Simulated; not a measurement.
## GaSb: B_T against temperature, fitted and tested on a withheld row

The database entry behind the starting cell differs from later determinations by our own check (about 0.4 % long), so it need not match the best structure at ambient conditions.

System: GaSb, 1 Ga and 1 Sb in the cell, space group F-43m. Cell as run: a = 4.443, b = 4.443, c = 4.443 Å, angles 60.0, 60.0, 60.0°, 2 atoms. From the study “How GaSb (F-43m) expands on warming”.

Method: DFT RPBE, scalar-relativistic, plane waves, PAW. Settings shared by all rows: cutoff 487.2 eV, 12×12×12 k-mesh, Methfessel-Paxton occupations, smearing width 0.2 eV, 2×2×2 q-mesh. The program's warnings: phonon interpolation lacks quadrupole term and thermal expansion settings. The q-mesh is coarse, and the expansion can converge slowly with it. C_P at room temperature is 97 % of the classical 3R an atom. In this metal the study includes the electrons' free energy, which adds a term that grows with temperature, so the heat capacities need not level off at 3R. The program warned that the phonons of some cells were interpolated without the dipole term. This functional closes the gap of a crystal that is a semiconductor, so the runs use smearing; on a Γ-centred mesh partly filled states at the band edge can then soften the optical modes and make the results hang on the k-mesh, which was not tested here.

Quasi-harmonic; a, b, c are the run's own cell vectors.

The table, with one value held back:

```
temperature (K)  B_T (GPa)
              0      39.65
             50      39.57
            100      39.30
            150      38.95
            200      38.58
            250      38.20
         298.15      37.83
            300      37.81
            350      37.42
            400      37.03
            450      36.64
            500      36.24
            550      35.85
            600          ?
            650      35.05
            700      34.65
            750      34.25
            800      33.84
```

Q: What B_T should the row at temperature = 600 K hold? Fit a suitable law to the other rows.

**Law.** Once most modes are excited, both the growth of the volume and the vibrations' own part of the curvature go almost in proportion to T, so B_T is close to a straight line. Only rows from 300 K up are used. In symbols, B_T = c0 + c1 τ, τ = T/100 K, with B_T in GPa.

**Fit.** Least squares on 10 rows: the means are 5.45 for τ and 35.878 for the value; the sums about the means are Sxx = 27.225 and Sxy = -21.606. So c1 = Sxy/Sxx = -0.79361 and c0 = 35.878 − c1 × 5.45 = 40.2032.

```
temperature (K)    τ  computed     fit  computed − fit
            300    3     37.81  37.822          -0.012
            350  3.5     37.42  37.426          -0.006
            400    4     37.03  37.029           0.001
            450  4.5     36.64  36.632           0.008
            500    5     36.24  36.235           0.005
            550  5.5     35.85  35.838           0.012
            650  6.5     35.05  35.045           0.005
            700    7     34.65  34.648           0.002
            750  7.5     34.25  34.251          -0.001
            800    8     33.84  33.854          -0.014
```

The modulus falls by 0.794 GPa for each 100 K, 2.1 % of its value at 300 K.

**Prediction.** At temperature = 600 K, τ = 6, so the law predicts 35.442 GPa. The computed value is 35.45 GPa, 0.008 above the prediction (under 0.1 % of it). The row lies between fitted rows, so this is an interpolation. The miss is about equal to the rms residual of the fit, 0.008.

Measured cost: 10 min on 4 threads of Arm Neoverse V2, shared host (DFPT phonons and thermal expansion, RPBE, GaSb, 2 atoms, k-mesh 12×12×12, cutoff 487.2 eV, q-mesh 2×2×2).

[Logs are printed without paths, hosts, clocks, repeated set-up lines and the standing remarks that a program may print on its own settings, such as how far it seeks lower states.]

[Hosts, paths, dates, database ids (printed as entryN), source tags and the programs' standing remarks are cut or masked in the printed files.]

[A step with changed settings may run another functional than the one named; its input shows which.]

[Pressures of single members of a volume series are the stress at the run's cutoff; with an incomplete basis they can lie off −dE/dV of the same runs, and they are not shown converged.]
